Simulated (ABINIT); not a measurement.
**BaO (Fm-3m): G0W0 with ABINIT, start to end**

Wanted: ground state, empty states, screening and self-energy for BaO (Fm-3m).

Calculated with ABINIT 10.8.3; LDA and many-body steps on it, plane waves.

Report form: the programs' logs are mostly left out.

The database entry behind the starting cell differs from later determinations by our own check (about 0.7 % short), so it need not match the best structure at ambient conditions.

## 1. Starting point

Symmetry: Fm-3m, No. 225, cubic system. The conventional cell has a = 5.500 Å, b = 5.500 Å, c = 5.500 Å, α = 90.00°, β = 90.00°, γ = 90.00°. Ba has 6 O at 2.75 Å nearest. Nearest to O lie 6 Ba at 2.75 Å. Farther neighbours and most contacts between anions are not listed.

The cell and positions come from the Crystallography Open Database and are kept as given unless a step says otherwise. Spin-orbit coupling is left out unless a step names it.

## 2. Ground state

This step: ABINIT 10.8.3; DFT, LDA, plane waves, norm-conserving pseudopotentials.

The ground-state density comes first.

run.abi reads:

```
acell 3*1.0 Angstrom
rprim 
  -0.000000000000 2.750000000000 2.750000000000
  2.750000000000 -0.000000000000 2.750000000000
  2.750000000000 2.750000000000 -0.000000000000
ntypat 2
znucl 56 8
natom 2
typat 1 2
xred 
  0.000000000000 0.000000000000 0.000000000000
  0.500000000000 0.500000000000 0.500000000000
pp_dirpath "pseudos"
pseudos "Ba.upf, O.upf"
ecut 36
ngkpt 6 6 6
nshiftk 1
shiftk 0 0 0
kptopt 1
chksymbreak 0
nband 13
occopt 1
tolvrs 1e-10
nstep 60
prtwf 0
optforces 0
optstress 0
indata_prefix "in"
outdata_prefix "out"
tmpdata_prefix "tmp"
```

Run with:

```bash
$ OMP_NUM_THREADS=1 mpirun -n 4 abinit run.abi > log
```

Elapsed: 6.2 s, on 4 MPI ranks of Arm Neoverse V2, shared host; peak memory 0.29 GiB.

Numbers from this step:

| Item | Value |
| --- | --- |
| total energy | -1218.7187 eV |
| gap | 1.801 eV |
| k of the valence top | 0.5, 0.5, 0 |
| k of the conduction bottom | 0.5, 0.5, 0 |
| least direct gap | 1.801 eV |

The gap is direct, at (0.500, 0.500, 0.000).

## 3. Bands along the symmetry lines

Levels along a band path, at the cheap level, show where the edges lie and whether the meshes to come will hold them.

run.abi reads:

```
acell 3*1.0 Angstrom
rprim 
  -0.000000000000 2.750000000000 2.750000000000
  2.750000000000 -0.000000000000 2.750000000000
  2.750000000000 2.750000000000 -0.000000000000
ntypat 2
znucl 56 8
natom 2
typat 1 2
xred 
  0.000000000000 0.000000000000 0.000000000000
  0.500000000000 0.500000000000 0.500000000000
pp_dirpath "pseudos"
pseudos "Ba.upf, O.upf"
ecut 36
iscf -2
irdden 1
kptopt 0
nkpt 50
kpt 
  0.00000000 0.00000000 0.00000000
  0.06250000 0.00000000 0.06250000
  0.12500000 0.00000000 0.12500000
  0.18750000 0.00000000 0.18750000
  0.25000000 0.00000000 0.25000000
  0.31250000 0.00000000 0.31250000
  0.37500000 0.00000000 0.37500000
  0.43750000 0.00000000 0.43750000
  0.50000000 0.00000000 0.50000000
  0.51562500 0.03125000 0.51562500
  0.53125000 0.06250000 0.53125000
  0.54687500 0.09375000 0.54687500
  0.56250000 0.12500000 0.56250000
  0.57812500 0.15625000 0.57812500
  0.59375000 0.18750000 0.59375000
  0.60937500 0.21875000 0.60937500
  0.62500000 0.25000000 0.62500000
  0.37500000 0.37500000 0.75000000
  0.32812500 0.32812500 0.65625000
  0.28125000 0.28125000 0.56250000
  0.23437500 0.23437500 0.46875000
  0.18750000 0.18750000 0.37500000
  0.14062500 0.14062500 0.28125000
  0.09375000 0.09375000 0.18750000
  0.04687500 0.04687500 0.09375000
  0.00000000 0.00000000 0.00000000
  0.06250000 0.06250000 0.06250000
  0.12500000 0.12500000 0.12500000
  0.18750000 0.18750000 0.18750000
  0.25000000 0.25000000 0.25000000
  0.31250000 0.31250000 0.31250000
  0.37500000 0.37500000 0.37500000
  0.43750000 0.43750000 0.43750000
  0.50000000 0.50000000 0.50000000
  0.50000000 0.46875000 0.53125000
  0.50000000 0.43750000 0.56250000
  0.50000000 0.40625000 0.59375000
  0.50000000 0.37500000 0.62500000
  0.50000000 0.34375000 0.65625000
  0.50000000 0.31250000 0.68750000
  0.50000000 0.28125000 0.71875000
  0.50000000 0.25000000 0.75000000
  0.50000000 0.21875000 0.71875000
  0.50000000 0.18750000 0.68750000
  0.50000000 0.15625000 0.65625000
  0.50000000 0.12500000 0.62500000
  0.50000000 0.09375000 0.59375000
  0.50000000 0.06250000 0.56250000
  0.50000000 0.03125000 0.53125000
  0.50000000 0.00000000 0.50000000
istwfk *1
nband 15
nbdbuf 2
tolwfr 1e-08
nstep 40
prtwf 0
prtvol 0
indata_prefix "in"
outdata_prefix "out"
tmpdata_prefix "tmp"
```

Elapsed: 7.2 s, on 4 MPI ranks; peak memory 0.28 GiB; 28 s of CPU time.

This step gave:

- gap: 1.801 eV
- k of the valence top: 0.5, 0, 0.5
- k of the conduction bottom: 0.5, 0, 0.5
- least direct gap: 1.801 eV

The gap is 1.801 eV, as in the run before at this level.

Electronic bands along the path, in eV, zero at the top of the highest filled band; v1 is the highest filled band, c1 the lowest empty one:

| point | v4 | v3 | v2 | v1 | c1 | c2 | c3 | c4 |
| --- | --- | --- | --- | --- | --- | --- | --- | --- |
| Γ | -10.22 | -0.45 | -0.45 | -0.45 | 3.42 | 4.64 | 4.64 | 4.64 |
| halfway | -10.50 | -1.46 | -0.42 | -0.42 | 2.82 | 5.17 | 6.93 | 6.93 |
| X | -10.86 | -0.22 | -0.22 | 0.00 | 1.80 | 6.06 | 9.07 | 9.17 |
| halfway | -10.81 | -0.48 | -0.40 | -0.04 | 2.21 | 6.40 | 7.88 | 9.27 |
| U | -10.69 | -1.02 | -0.82 | -0.16 | 3.28 | 6.49 | 7.12 | 8.71 |
| jump to K | -10.69 | -1.02 | -0.82 | -0.16 | 3.28 | 6.49 | 7.12 | 8.71 |
| halfway | -10.26 | -1.68 | -1.39 | -0.50 | 4.21 | 5.55 | 5.78 | 6.87 |
| Γ | -10.22 | -0.45 | -0.45 | -0.45 | 3.42 | 4.64 | 4.64 | 4.64 |
| halfway | -10.29 | -1.44 | -1.08 | -1.08 | 4.35 | 5.70 | 5.74 | 5.74 |
| L | -10.35 | -2.15 | -1.60 | -1.60 | 4.87 | 7.23 | 7.23 | 7.96 |
| halfway | -10.32 | -1.66 | -1.00 | -0.93 | 4.76 | 5.37 | 7.93 | 7.97 |
| W | -10.27 | -1.45 | -0.23 | -0.23 | 4.49 | 4.49 | 6.98 | 9.92 |
| halfway | -10.57 | -0.87 | -0.28 | -0.08 | 2.58 | 6.58 | 6.97 | 9.46 |
| X | -10.86 | -0.22 | -0.22 | 0.00 | 1.80 | 6.06 | 9.07 | 9.17 |

## 4. Empty states on the mesh, 4×4×4 mesh, 35 bands

The sums over transitions need many empty states on a uniform mesh; this step solves for them.

run.abi reads:

```
acell 3*1.0 Angstrom
rprim 
  -0.000000000000 2.750000000000 2.750000000000
  2.750000000000 -0.000000000000 2.750000000000
  2.750000000000 2.750000000000 -0.000000000000
ntypat 2
znucl 56 8
natom 2
typat 1 2
xred 
  0.000000000000 0.000000000000 0.000000000000
  0.500000000000 0.500000000000 0.500000000000
pp_dirpath "pseudos"
pseudos "Ba.upf, O.upf"
ecut 36
ngkpt 4 4 4
nshiftk 1
shiftk 0 0 0
kptopt 1
chksymbreak 0
iscf -2
irdden 1
istwfk *1
nband 35
nbdbuf 4
tolwfr 1e-09
nstep 60
prtvol 0
indata_prefix "in"
outdata_prefix "out"
tmpdata_prefix "tmp"
```

It took 4.7 s on 4 MPI ranks; peak memory 0.26 GiB; 18 s of CPU time.

Numbers from this step:

```
gap                                                           : 1.801 eV
k of the valence top                                          : 0.5, 0.5, 0
k of the conduction bottom                                    : 0.5, 0.5, 0
least direct gap                                              : 1.801 eV
k points computed                                             : 8
lowest point of the top converged band, above the valence top : 29.20 eV
```

On this mesh the gap is 1.801 eV.

## 5. Screening, 4×4×4 mesh, 31 bands, screening to 87.1 eV

The RPA dielectric matrix is built and inverted for each q.

This step: RPA screening on LDA, plane waves, norm-conserving pseudopotentials.

Changes to run.abi since step 4:

```diff
@@ -20,10 +20,11 @@
 chksymbreak 0
-iscf -2
-irdden 1
 istwfk *1
-nband 35
-nbdbuf 4
-tolwfr 1e-09
-nstep 60
-prtvol 0
+occopt 1
+irdwfk 1
+optdriver 3
+nband 31
+ecuteps 3.2
+inclvkb 2
+awtr 1
+symchi 1
 indata_prefix "in"
```

Run time: 3.4 s. Hardware: 4 MPI ranks; peak memory 0.44 GiB; 13 s of CPU time.

This step gave:

- ε∞ with local fields, on this mesh, along the program's q direction: 4.359
- the same without local fields: 4.801
- plasma frequency: 23.03 eV
- plane waves in the screening matrix: 65

Local fields lower ε∞ by 9 %. On a Γ-centred mesh this coarse the value itself is usually too large, while a short band sum pulls it down.

## 6. Self-energy, 4×4×4 mesh, 31 bands, screening to 87.1 eV

The self-energy is evaluated for the states that the input lists, and the levels follow from it, in one-shot runs by the linearised quasiparticle equation.

This step: G0W0 on LDA, plane waves, norm-conserving pseudopotentials.

Changes to run.abi since step 5:

```diff
@@ -23,8 +23,17 @@
 irdwfk 1
-optdriver 3
+optdriver 4
 nband 31
+gwcalctyp 0
+ecutsigx 36
+symsigma 1
+nkptgw 2
+kptgw 
+  0.5000000000 0.5000000000 0.0000000000
+  0.0000000000 0.0000000000 0.0000000000
+bdgw 
+  6 10
+  6 12
 ecuteps 3.2
-inclvkb 2
-awtr 1
-symchi 1
+irdscr 1
+ppmodel 1
 indata_prefix "in"
```

Run time: 2.5 s. Hardware: 4 MPI ranks; peak memory 0.15 GiB.

Numbers from this step:

```
G0W0 gap on the points computed              : 3.148 eV
starting gap on the mesh                     : 1.801 eV
k of the valence top                         : 0.5, 0.5, 0
k of the conduction bottom                   : 0.5, 0.5, 0
Z at the valence top                         : 0.779
Z at the conduction bottom                   : 0.848
least direct G0W0 gap on the computed points : 3.148 eV
```

The gap on the mesh goes from 1.80 eV to 3.15 eV, a correction of +1.35 eV.

Limits: finite bands, cutoff and mesh; no spin-orbit coupling; coarse k mesh. v1 is the top filled band, c1 the lowest empty one. The levels before and after the correction (eV, zero at the valence-band top of each column):

|  | conduction bottom | valence top |
| --- | --- | --- |
| Kohn-Sham | 1.80 | 0.00 |
| G0W0 | 3.15 | 0.00 |

|  | level | energy (eV) |
| --- | --- | --- |
| Kohn-Sham | (0.5 0.5 0) v3-v2 | -0.220 |
| Kohn-Sham | (0.5 0.5 0) v1 | 0.000 |
| Kohn-Sham | (0.5 0.5 0) c1 | 1.801 |
| Kohn-Sham | (0.5 0.5 0) c2 | 6.065 |
| G0W0 | (0.5 0.5 0) v3-v2 | -0.223 |
| G0W0 | (0.5 0.5 0) v1 | 0.000 |
| G0W0 | (0.5 0.5 0) c1 | 3.148 |
| G0W0 | (0.5 0.5 0) c2 | 7.798 |

## 7. Where the time went

Times are wall times on 4 MPI ranks of Arm Neoverse V2, shared host, good to a factor of about two.

| step | time | share | memory (GiB) |
| --- | --- | --- | --- |
| ground state | 6.2 s | 26 % | 0.29 |
| bands along the symmetry lines | 7.2 s | 30 % | 0.28 |
| empty states on the mesh | 4.7 s | 20 % | 0.26 |
| screening | 3.4 s | 14 % | 0.44 |
| self-energy | 2.5 s | 10 % | 0.15 |

## 8. Outcome

* LDA gap: 1.80 eV, direct
* G0W0 gap on the mesh: 3.15 eV
* GW settings: 4×4×4 mesh, 31 bands, screening to 87.1 eV, Godby-Needs plasmon pole
* known limits: not at the basis limit; no spin-orbit coupling; coarse k mesh

What this shows: G0W0 moves the gap on the mesh from 1.80 eV to 3.15 eV (+1.35 eV), with Z of 0.78 and 0.85 at the edges. Local fields lower the RPA ε∞ on this mesh from 4.80 to 4.36; a Γ-centred mesh this coarse tends to raise both, most where the direct gap is narrow, while a short band sum lowers them. Only 2 of the mesh's irreducible points were corrected, so a valley elsewhere could overtake. Bands and cutoff are finite, so the gap is not at the basis limit. The miss can reach some tenths of an eV and take either sign; the mesh is an error of its own. In the G0W0 run levels were corrected at 2 k points alone, so a gap called «on the mesh» is the least over those, and an edge elsewhere would be missed. The 4×4×4 mesh is coarse for this cell, which bears on the long-range parts of exchange and screening. The many-body steps are scalar-relativistic: spin-orbit coupling is not in them.

[Paths, hosts, dates, memory and timing lines, banners, echoed tables and standing remarks are left out of the program output.]

[Logs are printed without paths, hosts, clocks, repeated set-up lines and the standing remarks that a program may print on its own settings, such as how far it seeks lower states.]

[Runs of the session that timed out or met a known fault of the program may be left out.]

[Hosts, paths, dates, database ids (printed as entryN), source tags and the programs' standing remarks are cut or masked in the printed files.]

[G0W0 gaps are taken among the corrected bands and points alone; a level outside them can change the order at an edge.]

[Where the unnamed code stands beside ABINIT at settings called matched, ABINIT's density can come from a denser mesh and the files from another edition; pairs whose starting gaps differed by over 0.03 eV were left out, so agreement reads better than it is.]
